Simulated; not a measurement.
**MgRh2O4 (Fd-3m): V_Rh, q = −2**

Wanted: the geometry of V_Rh at charge −2 in MgRh2O4 (Fd-3m), and the states that it brings. We take a cell of 56 host atoms with 1 Rh taken out.

Program: an electronic-structure code. Level of theory: plane-wave PAW DFT, PBEsol and LDA; relaxation and single points of a defect supercell at fixed charge in a uniform background. Results are calculated unless marked as measured.

This is a report of a sequence of runs, with most program output left out.

**1. Set-up**

The cell holds 55 atoms: 8 Mg, 15 Rh and 32 O. Cell: a = 8.527 Å, b = 8.527 Å, c = 8.527 Å, α = 90.0°, β = 90.0°, γ = 90.0°. It derives from MgRh2O4 (space group Fd-3m). Nearest the centre at fractional (0.375, 0.125, 0.375): O41 at 2.04 Å, O44 at 2.04 Å, O54 at 2.04 Å, O36 at 2.04 Å, O28 at 2.04 Å, O32 at 2.04 Å, Rh10 at 3.01 Å, Rh16 at 3.01 Å. The cell carries charge −2.

Screening for the image-charge correction: ε∞ = 7.23, ε0 = 10.77, computed on the host (DFPT, PBEsol).

The cell's shortest repeat is 8.5 Å.

Spin is on, and the cell's moment is fixed at 1 μB.

**2. Relaxing the atoms, PBEsol**

Each atom starts 0.05 Å or so off its site in a random direction: a symmetric start keeps its symmetry, and would miss off-centre moves and Jahn–Teller distortions. Forces are taken at the zone centre alone. The cell holds 2 electrons more than the neutral one, with a uniform background that keeps it neutral on the whole. The electron count is odd, so at least one spin is unpaired; this run locks the moment at 1 μB.

qm2_M1.relax/input.yaml

```yaml
crystal:
  lattice:
    - [8.52662362, 0.0, 0.0]
    - [0.0, 8.52662362, 0.0]
    - [0.0, 0.0, 8.52662362]
  atoms:
    - { symbol: Mg, position: [0.25, 0.25, 0.75] }
    - { symbol: Mg, position: [0.25, 0.75, 0.25] }
    - { symbol: Mg, position: [0.75, 0.25, 0.25] }
    - { symbol: Mg, position: [0.75, 0.75, 0.75] }
    - { symbol: Mg, position: [0.0, 0.0, 0.5] }
    - { symbol: Mg, position: [0.0, 0.5, 0.0] }
    - { symbol: Mg, position: [0.5, 0.0, 0.0] }
    - { symbol: Mg, position: [0.5, 0.5, 0.5] }
    - { symbol: Rh, position: [0.375, 0.375, 0.125] }
    - { symbol: Rh, position: [0.375, 0.875, 0.625] }
    - { symbol: Rh, position: [0.875, 0.375, 0.625] }
    - { symbol: Rh, position: [0.875, 0.875, 0.125] }
    - { symbol: Rh, position: [0.375, 0.625, 0.875] }
    - { symbol: Rh, position: [0.875, 0.125, 0.875] }
    - { symbol: Rh, position: [0.875, 0.625, 0.375] }
    - { symbol: Rh, position: [0.125, 0.375, 0.375] }
    - { symbol: Rh, position: [0.125, 0.875, 0.875] }
    - { symbol: Rh, position: [0.625, 0.375, 0.875] }
    - { symbol: Rh, position: [0.625, 0.875, 0.375] }
    - { symbol: Rh, position: [0.125, 0.125, 0.125] }
    - { symbol: Rh, position: [0.125, 0.625, 0.625] }
    - { symbol: Rh, position: [0.625, 0.125, 0.625] }
    - { symbol: Rh, position: [0.625, 0.625, 0.125] }
    - { symbol: O, position: [0.11403531, 0.38596469, 0.61403531] }
    - { symbol: O, position: [0.11403531, 0.88596469, 0.11403531] }
    - { symbol: O, position: [0.61403531, 0.38596469, 0.11403531] }
    - { symbol: O, position: [0.61403531, 0.88596469, 0.61403531] }
    - { symbol: O, position: [0.13596469, 0.13596469, 0.36403531] }
    - { symbol: O, position: [0.13596469, 0.63596469, 0.86403531] }
    - { symbol: O, position: [0.63596469, 0.13596469, 0.86403531] }
    - { symbol: O, position: [0.63596469, 0.63596469, 0.36403531] }
    - { symbol: O, position: [0.36403531, 0.36403531, 0.36403531] }
    - { symbol: O, position: [0.36403531, 0.86403531, 0.86403531] }
    - { symbol: O, position: [0.86403531, 0.36403531, 0.86403531] }
    - { symbol: O, position: [0.86403531, 0.86403531, 0.36403531] }
    - { symbol: O, position: [0.36403531, 0.13596469, 0.13596469] }
    - { symbol: O, position: [0.36403531, 0.63596469, 0.63596469] }
    - { symbol: O, position: [0.86403531, 0.13596469, 0.63596469] }
    - { symbol: O, position: [0.86403531, 0.63596469, 0.13596469] }
    - { symbol: O, position: [0.38596469, 0.38596469, 0.88596469] }
    - { symbol: O, position: [0.38596469, 0.88596469, 0.38596469] }
    - { symbol: O, position: [0.88596469, 0.38596469, 0.38596469] }
    - { symbol: O, position: [0.88596469, 0.88596469, 0.88596469] }
    - { symbol: O, position: [0.38596469, 0.11403531, 0.61403531] }
    - { symbol: O, position: [0.38596469, 0.61403531, 0.11403531] }
    - { symbol: O, position: [0.88596469, 0.11403531, 0.11403531] }
    - { symbol: O, position: [0.88596469, 0.61403531, 0.61403531] }
    - { symbol: O, position: [0.13596469, 0.36403531, 0.13596469] }
    - { symbol: O, position: [0.13596469, 0.86403531, 0.63596469] }
    - { symbol: O, position: [0.63596469, 0.36403531, 0.63596469] }
    - { symbol: O, position: [0.63596469, 0.86403531, 0.13596469] }
    - { symbol: O, position: [0.11403531, 0.11403531, 0.88596469] }
    - { symbol: O, position: [0.11403531, 0.61403531, 0.38596469] }
    - { symbol: O, position: [0.61403531, 0.11403531, 0.38596469] }
    - { symbol: O, position: [0.61403531, 0.61403531, 0.88596469] }
  host:
    repeats: [1, 1, 1]
    atoms:
      - { symbol: Mg, position: [0.25, 0.25, 0.75] }
      - { symbol: Mg, position: [0.25, 0.75, 0.25] }
      # ... 54 more atoms of the perfect host
total_charge: -2
basis:
  ecutwfc: 420
  xc_grid: 2
hamiltonian:
  xc: pbesol
kpoints:
  mp_grid: { grid: [1, 1, 1] }
magnetization:
  spin_polarized: true
  initial_magnetization: 1
  spin_locking: { lock_magnetization: hard }
scf:
  occupations: { method: fixed }
  max_iter: 60
output:
  forces: true
  charged_corrections:
    epsilon: 7.23
    static_epsilon: 10.77
    defect_position: [0.375, 0.125, 0.375]
relax:
  f_tol: 0.02
  max_steps: 80
  random_displacement: { amplitude: 0.05, seed: 7326 }
checkpoint:
  write: "../qm2_M1.relax.run"
  compress: false
  write_wavefunctions: true
  write_every: 100000
```

The run is started by

```
dft run input.yaml --threads 4 --pin off --max-ram 6594MiB --backend cpu --events-out ev --progress --plain --runs-dir out
```

It took 35 s on 4 threads of Arm Neoverse V2, shared host; peak memory 1.5 GiB.

The steps of the relaxation:

| step | energy less that of the first step (eV) | largest force component (eV/Å) |
| --- | --- | --- |
| 1 | 0.0000 | 2.8235 |
| 2 | -2.0684 | 0.8052 |
| 3 | -2.5007 | 0.0902 |
| 4 | -2.5050 | 0.0118 |
| 5 | -2.5050 | 0.0117 |

The atoms that moved most (Å, from the sites as typed, ahead of the random displacement, the mean shift of all atoms taken out):

| atom | dx | dy | dz | length |
| --- | --- | --- | --- | --- |
| O41 | 0.065 | -0.218 | 0.065 | 0.236 |
| O28 | -0.217 | 0.065 | -0.065 | 0.236 |
| O44 | 0.065 | -0.065 | 0.217 | 0.236 |
| O36 | -0.065 | 0.065 | -0.217 | 0.236 |
| O32 | -0.065 | 0.217 | -0.065 | 0.235 |
| O54 | 0.216 | -0.065 | 0.065 | 0.235 |
| Mg3 | 0.011 | -0.036 | 0.036 | 0.052 |
| Mg8 | -0.035 | 0.011 | -0.036 | 0.052 |

The largest force component ends at 0.0117 eV/Å, within the tolerance of 0.02 eV/Å. The energy fell by 2.51 eV, counted from the randomly displaced start.

The atoms nearest to the centre after the run:

| atom | distance (Å) |
| --- | --- |
| O54 | 2.262 |
| O36 | 2.264 |
| O32 | 2.266 |
| O41 | 2.267 |
| O44 | 2.268 |
| O28 | 2.270 |
| Rh19 | 2.995 |
| Rh9 | 2.996 |
| Rh22 | 2.996 |
| Rh20 | 2.999 |
| Rh10 | 2.999 |
| Rh16 | 3.000 |

**3. Single point on the relaxed structure**

This run also reports how far each state near the gap is spread, and the spin density at the nuclei.

qm2_M1.point/input.yaml

```yaml
crystal:
  checkpoint: "../qm2_M1.relax.run"
  host: checkpoint
total_charge: -2
basis:
  ecutwfc: 420
  xc_grid: 2
hamiltonian:
  xc: pbesol
kpoints:
  mp_grid: { grid: [1, 1, 1] }
magnetization:
  spin_polarized: true
  initial_magnetization: 1
  spin_locking: { lock_magnetization: hard }
scf:
  occupations: { method: fermi_dirac, width: 0.01 }
  max_iter: 60
output:
  forces: true
  eigenvalues: true
  charged_corrections:
    epsilon: 7.23
    static_epsilon: 10.77
    defect_position: [0.375, 0.125, 0.375]
  eigenstates: { localisation: true }
  populations: true
  efg: {}
checkpoint:
  read: "../qm2_M1.relax.run"
  write: "../qm2_M1.point.run"
  compress: false
  write_wavefunctions: false
  write_every: 100000
```

Run time: 13 s. Hardware: 4 threads; peak memory 1.3 GiB.

From eigenstates.tsv, first k-point; energies on the run's zero. The participation number counts the atoms that a state is spread over, of 55; bands count from 0.

| spin | band | energy (eV) | occupation | participation | largest share on | share |
| --- | --- | --- | --- | --- | --- | --- |
| down | 258 | 11.402 | 1.00 | 19.9 | Rh15 | 0.11 |
| down | 259 | 11.422 | 1.00 | 20.0 | Rh15 | 0.15 |
| down | 260 | 11.422 | 1.00 | 20.0 | Rh14 | 0.11 |
| down | 261 | 11.475 | 1.00 | 15.4 | Rh20 | 0.13 |
| down | 262 | 11.475 | 1.00 | 15.4 | Rh9 | 0.12 |
| down | 263 | 11.876 | 1.00 | 13.9 | Rh9 | 0.10 |
| down | 264 | 12.243 | 0.00 | 20.1 | Rh9 | 0.07 |
| down | 265 | 12.478 | 0.00 | 22.8 | Rh14 | 0.10 |
| down | 266 | 12.480 | 0.00 | 32.1 | Rh11 | 0.05 |
| down | 267 | 12.677 | 0.00 | 31.0 | Rh11 | 0.06 |
| down | 268 | 12.677 | 0.00 | 31.0 | Rh18 | 0.06 |
| up | 259 | 11.395 | 1.00 | 20.4 | Rh19 | 0.08 |
| up | 260 | 11.395 | 1.00 | 20.4 | Rh22 | 0.08 |
| up | 261 | 11.407 | 1.00 | 17.3 | Rh15 | 0.17 |
| up | 262 | 11.407 | 1.00 | 17.3 | Rh14 | 0.13 |
| up | 263 | 11.731 | 1.00 | 14.0 | Rh9 | 0.10 |
| up | 264 | 12.094 | 1.00 | 17.3 | Rh9 | 0.08 |
| up | 265 | 12.445 | 0.00 | 29.7 | Rh11 | 0.06 |
| up | 266 | 12.470 | 0.00 | 23.4 | Rh14 | 0.10 |
| up | 267 | 12.655 | 0.00 | 31.0 | Rh11 | 0.06 |
| up | 268 | 12.655 | 0.00 | 31.0 | Rh18 | 0.06 |
| up | 269 | 12.726 | 0.00 | 25.8 | Rh21 | 0.08 |

Under PBEsol at the zone centre alone, the highest filled state is spin up, spread over 17 of 55 atoms, and the lowest empty one, 0.15 eV above it, is spin down, spread over 20 of 55 atoms.

Valence electrons by atom (Löwdin), nearest atoms first, with the excess over far atoms of the same element, which can also hold differences between inequivalent host sites (the log counts sites from 0):

| atom | distance from the centre (Å) | electrons | excess |
| --- | --- | --- | --- |
| O54 | 2.26 | 6.864 | 0.025 |
| O36 | 2.26 | 6.864 | 0.025 |
| O32 | 2.27 | 6.864 | 0.025 |
| O41 | 2.27 | 6.864 | 0.025 |
| O44 | 2.27 | 6.864 | 0.025 |
| O28 | 2.27 | 6.864 | 0.025 |
| Rh19 | 3.00 | 15.973 | -0.080 |
| Rh9 | 3.00 | 15.973 | -0.080 |

The largest moments in the atoms' spheres: Rh9 0.07, Rh16 0.07, Rh20 0.07, Rh22 0.07, Rh19 0.07, Rh10 0.07 μB.

Contact couplings A = (2/3) μ0 ge μB gN μN ρs / (2S h), for each element's most abundant magnetic isotope:

| atom | isotope | distance from the centre (Å) | contact spin density (e/Å³) | A (MHz) |
| --- | --- | --- | --- | --- |
| O48 | 17O | 3.55 | 0.0956 | -8.6 |
| O27 | 17O | 3.55 | 0.0955 | -8.6 |
| O39 | 17O | 6.25 | 0.0508 | -4.6 |
| O29 | 17O | 6.25 | 0.0508 | -4.6 |
| O34 | 17O | 6.25 | 0.0508 | -4.6 |
| O47 | 17O | 6.25 | 0.0508 | -4.6 |
| O55 | 17O | 6.25 | 0.0508 | -4.6 |
| O43 | 17O | 6.25 | 0.0508 | -4.6 |
| Rh9 | 103Rh | 3.00 | -0.203 | 4.2 |
| Rh16 | 103Rh | 3.00 | -0.202 | 4.2 |

**4. Single point, LDA**

LDA on the same structure is run to see how far the result rests on the functional, though not on the errors that semilocal functionals share.

qm2_M1.lda/input.yaml, as its differences from qm2_M1.point/input.yaml of step 3:

```diff
@@ -8,3 +8,3 @@
 hamiltonian:
-  xc: pbesol
+  xc: lda
 kpoints:
@@ -25,8 +25,4 @@
     defect_position: [0.375, 0.125, 0.375]
-  eigenstates: { localisation: true }
-  populations: true
-  efg: {}
 checkpoint:
-  read: "../qm2_M1.relax.run"
-  write: "../qm2_M1.point.run"
+  write: "../qm2_M1.lda.run"
   compress: false
```

Elapsed: 18 s, on 4 threads; peak memory 1.3 GiB.

Under LDA at the zone centre alone the largest force component on this structure is 0.15 eV/Å, so it isn't at rest in these settings. Filled and empty levels lie 0.12 eV apart, against 0.15 eV under PBEsol at the same k-points.

The largest moments in the atoms' spheres: Rh9 0.07, Rh16 0.07, Rh20 0.07, Rh22 0.07, Rh19 0.07, Rh10 0.07 μB.

From the caveats of place-levels on the PBEsol run of this state at the zone centre alone, each cut to its opening words:

- charge −2 (1 μB): how wide its charge is, is not read beside other atoms or cores, and a band state would take no correction
- charge −2 (1 μB): its only k-point is the zone centre, where a defect's energies can be off by tenths of an eV or more
- charge −2 (1 μB): flagged: stability check not made

**5. Outcome**

- charge: −2
- total moment: 1.00 μB, locked in the input
- energy gained in the first finished relaxation of this state as set up: 2.51 eV, from the randomly displaced start
- largest displacement from the ideal sites (PBEsol): 0.24 Å
- atoms nearest to the centre (PBEsol): O 2.26, O 2.26, O 2.27, O 2.27, O 2.27, O 2.27 Å
- highest filled state at the first k-point: spin up, spread over 17 of 55 atoms
- lowest empty state at the first k-point: 0.15 eV above it, spin down, spread over 20 of 55 atoms
- largest moment in an atom's sphere: 0.07 μB on Rh9; 5 others come within a tenth of that
- largest contact hyperfine coupling: -8.6 MHz (17O, O48)
- largest moment in an atom's sphere: 0.07 μB on Rh9; 5 others come within a tenth of that

At charge −2 the cell relaxes by 2.51 eV from its start (a figure that depends in part on that start) in its first finished relaxation; after the last one (PBEsol) atoms stand up to 0.24 Å from the ideal sites; at the first k-point the highest filled state is spread over 17 of 55 atoms and the lowest empty one lies 0.15 eV above it. place-levels (PBEsol) holds charge −2 at 1 μB, and puts (−1/−2) at 1.05 eV and (−2/−3) at 1.05 eV (with band filling) above the valence top, with a gap of 1.05 eV. The energy fell by 2.505 eV from the randomly displaced start; against the sites as typed, O41 ends farthest off, by 0.24 Å, once the mean shift is taken out. Under LDA at the zone centre alone, the place-levels run that reads this state adds a band-filling term of -0.07 eV, which it does where it finds carriers beyond a band edge of the host. Keep in mind: sampling at the zone centre alone can move energies of charged and open-shell states by tenths of an eV or more in cells of this size; the images are only 8.5 Å apart; PBEsol makes the gap too small and tends to spread out bound carriers; spin–orbit coupling, which can matter with heavy atoms, is left out.

[Logs are printed without paths, hosts, clocks, repeated set-up lines and the standing remarks that a program may print on its own settings, such as how far it seeks lower states.]

[Hosts, paths, dates, database ids (printed as entryN), source tags and the programs' standing remarks are cut or masked in the printed files.]

[A defect's name tells the site on which it was built; relaxed atoms can leave that site.]

[For some hosts the program warned that the k-mesh of the response run may be too coarse for force constants and the static dielectric constant; such warnings are not shown here.]
